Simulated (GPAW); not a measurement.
# C K ELNES/XANES of C on a Si site in MgAl2Si2 from DFT

What would an atomic-resolution core-loss or X-ray measurement see at and around this defect? System: C on a Si site in MgAl2Si2.

Method: X-ray absorption from dipole matrix elements to empty bands, plane-wave PAW PBE, in GPAW 26.7.0.

### Step 1. Starting point

The cell holds 15 atoms: 1 C, 5 Si, 6 Al and 3 Mg. Cell: a = 7.073 Å, b = 7.073 Å, c = 7.829 Å, α = 116.9°, β = 116.9°, γ = 60.0°. It derives from MgAl2Si2. C on a Si site, neutral, in a 15-site supercell of MgAl2Si2.

Coordinates:

```xyz
15
Lattice="-6.1251 3.5363 0.0000 -6.1251 -3.5363 0.0000 4.0834 0.0000 6.6795" Properties=species:S:1:pos:R:3 pbc="T T T"
C    -4.0834   -2.3575    5.0519
Si   -2.0417    1.1788    5.0519
Si   -6.1251    1.1788    5.0519
Si   -6.1251   -1.1788    1.6276
Si   -4.0834    2.3575    1.6276
Si   -2.0417   -1.1788    1.6276
Al   -4.0834   -2.3575    2.4400
Al   -2.0417    1.1788    2.4400
Al   -6.1251    1.1788    2.4400
Al   -6.1251   -1.1788    4.2395
Al   -4.0834    2.3575    4.2395
Al   -2.0417   -1.1788    4.2395
Mg    0.0000    0.0000    0.0000
Mg   -4.0834    0.0000    0.0000
Mg   -8.1668    0.0000    0.0000
```

### Step 2. Relaxation

Bond lengths around the absorber set the edge shape, so the atoms are relaxed before any spectrum.

relax.py

```python
import numpy as np
from ase import Atoms
from ase.parallel import parprint, paropen
from gpaw import GPAW, PW, FermiDirac, Mixer, MixerDif, setup_paths
from ase.optimize import BFGS

atoms = Atoms('CSi5Al6Mg3',
    cell=[[-6.12506485, 3.53630784, 0],
     [-6.12506485, -3.53630784, 0],
     [4.08337656, 0, 6.679463]],
    scaled_positions=[[0.2521117, 0.9187783, 0.756335],
     [0.585445, 0.2521117, 0.756335],
     [0.9187783, 0.585445, 0.756335],
     [0.414555, 0.7478883, 0.243665],
     [0.7478883, 0.0812217, 0.243665],
     [0.0812217, 0.414555, 0.243665],
     [0.121766, 0.7884327, 0.365298],
     [0.4550993, 0.121766, 0.365298],
     [0.7884327, 0.4550993, 0.365298],
     [0.5449007, 0.878234, 0.634702],
     [0.878234, 0.2115673, 0.634702],
     [0.2115673, 0.5449007, 0.634702],
     [0, 0, 0],
     [0.3333333, 0.3333333, 0],
     [0.6666667, 0.6666667, 0]],
    pbc=True)
atoms.calc = GPAW(legacy_gpaw=True, mode=PW(400, force_complex_dtype=True), xc='PBE', setups={},
    kpts={'size': (3, 3, 3), 'gamma': True}, occupations=FermiDirac(0.08),
    charge=0, mixer=Mixer(0.1, 5, 50), maxiter=150,
    convergence={'density': 0.0001, 'eigenstates': 1e-6}, txt='relax.txt')
steps = []
opt = BFGS(atoms, logfile='-')
opt.attach(lambda: steps.append([atoms.get_potential_energy(), float(np.linalg.norm(atoms.get_forces(), axis=1).max())]))
done = opt.run(fmax=0.06, steps=35)
out = dict(done=bool(done), steps=steps, frac=atoms.get_scaled_positions().tolist())
import json
with paropen('out.json', 'w') as f:
    json.dump(out, f)
```

On the command line:

```console
> OMP_NUM_THREADS=1 mpirun -n 4 gpaw python relax.py
```

Numbers of over 12 decimals in the logs are rounded to 6 here.

What it wrote:

```text
Input parameters:
  convergence: {density: 0.0001,
                eigenstates: 1e-06}
  kpts: {gamma: True,
         size: (3, 3, 3)}
  maxiter: 150
  mixer: {backend: pulay,
          beta: 0.1,
          method: separate,
          nmaxold: 5,
          weight: 50}
  mode: {ecut: 400.0,
         force_complex_dtype: True,
         name: pw}
  occupations: {fixmagmom: False,
                name: fermi-dirac,
[...]
Forces in eV/Ang:
[...]
13 Mg   -0.04633   -0.02098   -0.02475
 14 Mg    0.00501    0.05061   -0.02476
Step     Time          Energy          fmax
BFGS:    0 22:12:24      -60.794864        1.697245
BFGS:    1 22:12:36      -60.990768        1.713263
BFGS:    2 22:12:55      -62.110464        1.189414
BFGS:    3 22:13:11      -62.147413        1.851499
[...]
BFGS:   15 22:15:32      -62.448940        0.072827
BFGS:   16 22:15:39      -62.450084        0.059791
[key lines of the parts left out:]
Converged after 6 iterations.
Dipole moment: (0.837350, 3.121609, -4.014108) |e|*Ang
Free energy:    -62.450084
Fermi level: 5.19486
```

Elapsed: 3.7 min, on 4 MPI ranks of Intel Xeon 6975P-C (Granite Rapids), shared host; peak memory 0.31 GiB.

In 16 steps the energy fell by 1664 meV (energies extrapolated to zero smearing) and the largest force to 0.060 eV/Å. Atom 1 (C; the text counts from 1, the script from 0) is among those that moved most, by 0.55 Å.

### Step 3. Ground state of the crystal

The ground state comes first: it tells whether the system has a gap, which decides how the excited electron is treated.

scf.py

```python
import numpy as np
from ase import Atoms
from ase.parallel import parprint, paropen
from gpaw import GPAW, PW, FermiDirac, Mixer, MixerDif, setup_paths
from gpaw.test import gen
setup_paths.insert(0, '.')
gen('C', name='nch1s', xcname='PBE', corehole=(1, 0, 0), write_xml=True)
from gpaw.mpi import world
world.barrier()

atoms = Atoms('CSi5Al6Mg3',
    cell=[[-6.12506485, 3.53630784, 0],
     [-6.12506485, -3.53630784, 0],
     [4.08337656, 0, 6.679463]],
    scaled_positions=[[0.2246337, 0.8912968, 0.6738975],
     [0.5882408, 0.2549092, 0.7647259],
     [0.915509, 0.5821769, 0.7465297],
     [0.4152327, 0.7532817, 0.2454218],
     [0.7435741, 0.0818992, 0.2454207],
     [0.0866149, 0.4102407, 0.2454212],
     [0.1192792, 0.7859464, 0.3578385],
     [0.4614022, 0.1280685, 0.3842057],
     [0.7883309, 0.4549973, 0.3649918],
     [0.5055749, 0.885484, 0.6483289],
     [0.9239363, 0.1722412, 0.6483287],
     [0.2188171, 0.5906026, 0.6483286],
     [0.0076973, 0.9995402, 0.008916],
     [0.3328741, 0.3350125, 0.0089168],
     [0.6683456, 0.6743636, 0.0089162]],
    pbc=True)
atoms.calc = calc = GPAW(legacy_gpaw=True, mode=PW(400, force_complex_dtype=True), xc='PBE', setups={0: 'nch1s'},
    kpts={'size': (4, 4, 4), 'gamma': True}, occupations=FermiDirac(0.05),
    charge=0, mixer=Mixer(0.1, 5, 50), maxiter=150,
    convergence={'density': 0.0001, 'eigenstates': 1e-6}, txt='scf.txt')
energy = atoms.get_potential_energy() + calc.get_reference_energy()
ef = calc.get_fermi_level()
out = dict(energy=energy, fermi=ef, forces=atoms.get_forces().tolist())
parprint(f'all-electron energy {energy:.4f} eV, Fermi level {ef:.4f} eV')
ev = np.array([[calc.get_eigenvalues(k, s) for k in range(len(calc.get_ibz_k_points()))] for s in range(calc.get_number_of_spins())])
out['homo'], out['lumo'], out['counts'] = ev[ev < ef].max(), ev[ev > ef].min(), sorted(set((ev < ef).sum((0, 2)).tolist()))
out['filled'] = (ev[:, 0] < ef).sum(1).tolist()
import json
with paropen('out.json', 'w') as f:
    json.dump(out, f)
```

On the command line:

```console
> OMP_NUM_THREADS=1 mpirun -n 4 gpaw python scf.py
```

What it wrote:

```text
Input parameters:
  convergence: {density: 0.0001,
                eigenstates: 1e-06}
  kpts: {gamma: True,
         size: (4, 4, 4)}
  maxiter: 150
  mixer: {backend: pulay,
          beta: 0.1,
          method: separate,
          nmaxold: 5,
          weight: 50}
  mode: {ecut: 400.0,
         force_complex_dtype: True,
         name: pw}
  occupations: {fixmagmom: False,
                name: fermi-dirac,
                width: 0.05}
  setups: {0: nch1s}
  xc: PBE

Initialize ...

[... PAW data sets ...]

Reference energy: -96428.823695  # eV

Spin-paired calculation

[... convergence settings ...]
Symmetries present (total): 1
  [... symmetry matrices ...]

64 k-points: 4 x 4 x 4 Monkhorst-Pack grid + [1/8,1/8,1/8]
36 k-points in the irreducible part of the Brillouin zone
       k-points in crystal coordinates                weights
   0:     0.00000000    0.00000000    0.00000000          1/64
   1:     0.00000000    0.00000000    0.25000000          2/64
   2:     0.00000000    0.00000000    0.50000000          1/64
   3:     0.00000000    0.25000000   -0.25000000          2/64
   4:     0.00000000    0.25000000    0.00000000          2/64
   5:     0.00000000    0.25000000    0.25000000          2/64
   6:     0.00000000    0.25000000    0.50000000          2/64
   7:     0.00000000    0.50000000    0.00000000          1/64
   8:     0.00000000    0.50000000    0.25000000          2/64
   9:     0.00000000    0.50000000    0.50000000          1/64
          ...
  35:     0.50000000    0.50000000    0.50000000          1/64

Wave functions: Plane wave expansion
  Cutoff energy: 400.000 eV
  Number of coefficients (min, max): 5228, 5278
  Pulay-stress correction: 0.000000 eV/Ang^3 (de/decut=0.000000)
  Using FFTW library
  Wavefunction extrapolation:
    Improved wavefunction reuse through dual PAW basis

Occupation numbers: Fermi-Dirac:
  width: 0.0500  # eV

Eigensolver
   Davidson(niter=2)

Densities:
  Coarse grid: 35*35*40 grid
  Fine grid: 70*70*80 grid
  Total Charge: 0.000000

Density mixing:
  Method: separate
  Backend: pulay
  Linear mixing parameter: 0.1
  old densities: 5
  Width of damping distribution: 1.1
  Damping of long wavelength oscillations: 50

[... Hamiltonian set-up ...]
Number of atoms: 15
Number of atomic orbitals: 72
Number of bands in calculation: 48
Number of valence electrons: 72
Bands to converge: occupied

... initialized

Initializing position-dependent things.

Density initialized from atomic densities
Creating initial wave functions:
  48 bands from LCAO basis set

                         Si
               Si    Al

              Al  C    Al
               Al    Si  Al

             Si   Al    Si
         Mg        Mg

            Mg

Atomic positions and initial magnetic moments

Positions:
   0 C     -4.083369   -2.357526    4.501273    ( 0.0000,  0.0000,  0.0000)
   1 Si    -2.041685    1.178763    5.107958    ( 0.0000,  0.0000,  0.0000)
   2 Si    -6.125061    1.178765    4.986418    ( 0.0000,  0.0000,  0.0000)
   3 Si    -6.155077   -1.195445    1.639286    ( 0.0000,  0.0000,  0.0000)
   4 Si    -4.053932    2.339886    1.639278    ( 0.0000,  0.0000,  0.0000)
   5 Si    -2.041126   -1.144440    1.639282    ( 0.0000,  0.0000,  0.0000)
   6 Al    -4.083376   -2.357540    2.390169    ( 0.0000,  0.0000,  0.0000)
[...]
12 Mg    -6.132988   -3.507462    0.059554    ( 0.0000,  0.0000,  0.0000)
  13 Mg    -4.054438   -0.007562    0.059559    ( 0.0000,  0.0000,  0.0000)
  14 Mg    -8.187773   -0.021282    0.059555    ( 0.0000,  0.0000,  0.0000)

Unit cell:
           periodic     x           y           z      points  spacing
  1. axis:    yes   -6.125065    3.536308    0.000000    35     0.1674
  2. axis:    yes   -6.125065   -3.536308    0.000000    35     0.1674
  3. axis:    yes    4.083377    0.000000    6.679463    40     0.1670

  Lengths:   7.072616   7.072616   7.828741
  Angles:  116.853343 116.853343  60.000000

Effective grid spacing dv^(1/3) = 0.1808

iter:   1   -66.101389
iter:   2   -64.205708   -1.02  -0.88
iter:   3   -62.626825   -0.90  -0.95
iter:   4   -62.485747   -1.43  -1.18
iter:   5   -62.487326   -1.84  -1.41
iter:   6   -62.535887   -1.67  -1.60
iter:   7   -62.457058   -2.56  -2.05
iter:   8   -62.454552   -3.75  -2.46
iter:   9   -62.453183c  -4.52  -2.66
iter:  10   -62.452972c  -5.25  -2.90
iter:  11   -62.452850c  -5.05  -3.05
iter:  12   -62.452784c  -5.40  -3.34
iter:  13   -62.452784c  -6.79c -3.55
iter:  14   -62.452793c  -6.54c -3.61
iter:  15   -62.452805c  -6.42c -3.86
iter:  16   -62.452793c  -6.74c -3.88
iter:  17   -62.452793c  -7.87c -4.14c

Converged after 17 iterations.

Dipole moment: (0.852727, 3.125066, -3.992864) |e|*Ang

Energy contributions relative to reference atoms: (reference = -96428.823695)

Kinetic:        +37.113772
Potential:      -22.944911
External:        +0.000000
XC:             -76.484246
Entropy (-ST):   -0.013694
Local:           -0.130561
SIC:             +0.000000
--------------------------
Free energy:    -62.459639
Extrapolated:   -62.452793

Showing only first 2 kpts
 Kpt  Band  Eigenvalues  Occupancy
  0    34      5.13125    1.73697
  0    35      5.13126    1.73694
  0    36      5.86971    0.00001
  0    37      6.62877    0.00000

  1    34      4.94634    1.99253
  1    35      5.06139    1.92781
  1    36      5.51214    0.00647
  1    37      5.62071    0.00074

Fermi level: 5.22563

No gap
No difference between direct/indirect transitions

Forces in eV/Ang:
  0 C     0.00002    0.00004   -0.02318
  1 Si   -0.00001    0.00004    0.00416
  2 Si    0.00000    0.00004    0.04495
  3 Si   -0.01195    0.03098    0.05267
  4 Si   -0.02085   -0.02583    0.05270
  5 Si    0.03281   -0.00514    0.05267
  6 Al    0.00000    0.00003    0.02313
[...]
12 Mg    0.04606   -0.03309   -0.00168
 13 Mg   -0.05168   -0.02335   -0.00168
 14 Mg    0.00562    0.05643   -0.00169
Scalar-relativistic atomic PBE calculation for C (Carbon, Z=6)
Core hole in 1s state (1s occupation: 2.0)
300 radial gridpoints.
|------------------------------------------------|
|------------------------------------------------|
[... the atom generator's iteration count ...]

Energy contributions:
-------------------------
Kinetic:      +37.662629
XC:            -5.078007
Potential:    -70.349262
-------------------------
Total:        -37.764640

state      eigenvalue         ekin         rmax
-----------------------------------------------
1s^2.0 :   -10.046298    15.958807        0.174
2s^2.0 :    -0.505334     1.651367        1.213
2p^2.0 :    -0.194204     1.221141        1.203
-----------------------------------------------
(units: Bohr and Hartree)

Generating PAW setup
Kinetic energy of the core from tauc = 31.932223
Cutoffs:
rc(s)=1.200
rc(p)=1.200
rc(d)=1.200
rc(vbar)=1.080
rc(comp)=1.200
rc(nct)=1.200

Kinetic energy of the core states: 31.917614
Charge: 0.0
Core electrons: 2.0
Valence electrons: 4.0
Pseudo-core charge: 0.031265
Shape function alpha=6.944
Pseudo-electron charge 4.035260
state    eigenvalue         norm
--------------------------------
2s(2) :    -0.505334     1.046026
*s    :     0.494666
2p(2) :    -0.194204     0.955972
*p    :     0.805796
*d    :     0.000000
--------------------------------

Diagonalizing with gridspacing h=0.050

state   all-electron     PAW
-------------------------------
2s:      -0.505334    -0.505970
2p:      -0.194204    -0.194948
*d:                    0.044948
*f:                    0.074429
-------------------------------
all-electron energy -96491.2765 eV, Fermi level 5.2256 eV
```

Run time: 47 s. Hardware: 4 MPI ranks; peak memory 0.34 GiB; 3.1 min of CPU time.

The mesh shows no gap, so the system is treated as a metal and the core electron is put at the Fermi level (neutral cell).

### Step 4. Cell without a hole, the energy reference

The photon energy needs a difference of total energies, so the cell and mesh of the coming hole run are first run without a hole.

Changes to scf.py since step 3:

```diff
@@ -31,3 +31,3 @@
 atoms.calc = calc = GPAW(legacy_gpaw=True, mode=PW(400, force_complex_dtype=True), xc='PBE', setups={0: 'nch1s'},
-    kpts={'size': (4, 4, 4), 'gamma': True}, occupations=FermiDirac(0.05),
+    kpts={'size': (3, 3, 3), 'gamma': True}, occupations=FermiDirac(0.1),
     charge=0, mixer=Mixer(0.1, 5, 50), maxiter=150,
```

What it wrote:

```text
Input parameters:
  convergence: {density: 0.0001,
                eigenstates: 1e-06}
  kpts: {gamma: True,
         size: (3, 3, 3)}
  maxiter: 150
  mixer: {backend: pulay,
          beta: 0.1,
          method: separate,
          nmaxold: 5,
          weight: 50}
  mode: {ecut: 400.0,
         force_complex_dtype: True,
         name: pw}
  occupations: {fixmagmom: False,
                name: fermi-dirac,
[...]
--------------------------------
2s(2) :    -0.505334     1.046026
*s    :     0.494666
2p(2) :    -0.194204     0.955972
*p    :     0.805796
*d    :     0.000000
--------------------------------

Diagonalizing with gridspacing h=0.050

state   all-electron     PAW
-------------------------------
2s:      -0.505334    -0.505970
2p:      -0.194204    -0.194948
*d:                    0.044948
*f:                    0.074429
-------------------------------
all-electron energy -96491.2456 eV, Fermi level 5.1990 eV
[key lines of the parts left out:]
Converged after 16 iterations.
Dipole moment: (0.835493, 3.122018, -4.017061) |e|*Ang
Free energy:    -62.466247
Fermi level: 5.19896
```

Wall time 23 s (4 MPI ranks); peak memory 0.3 GiB.

Reference energy: -96491.246 eV with the cores included.

[end of part 1 of 3]

[Banner, clock and machine lines of the logs are left out without a mark of their own.]

[Logs are printed without paths, hosts, clocks, repeated set-up lines and the standing remarks that a program may print on its own settings, such as how far it seeks lower states.]

[Hosts, paths, dates, database ids (printed as entryN), source tags and the programs' standing remarks are cut or masked in the printed files.]

[Lists of maxima count a maximum above −3 eV only where it reaches 4 % of the highest in the window and stands out from its surroundings by 2 % of it (1.5 % where it reaches 55 %); shoulders and weaker maxima are passed over, and of the rest the first, up to two pre-edge ones and the few strongest are named.]
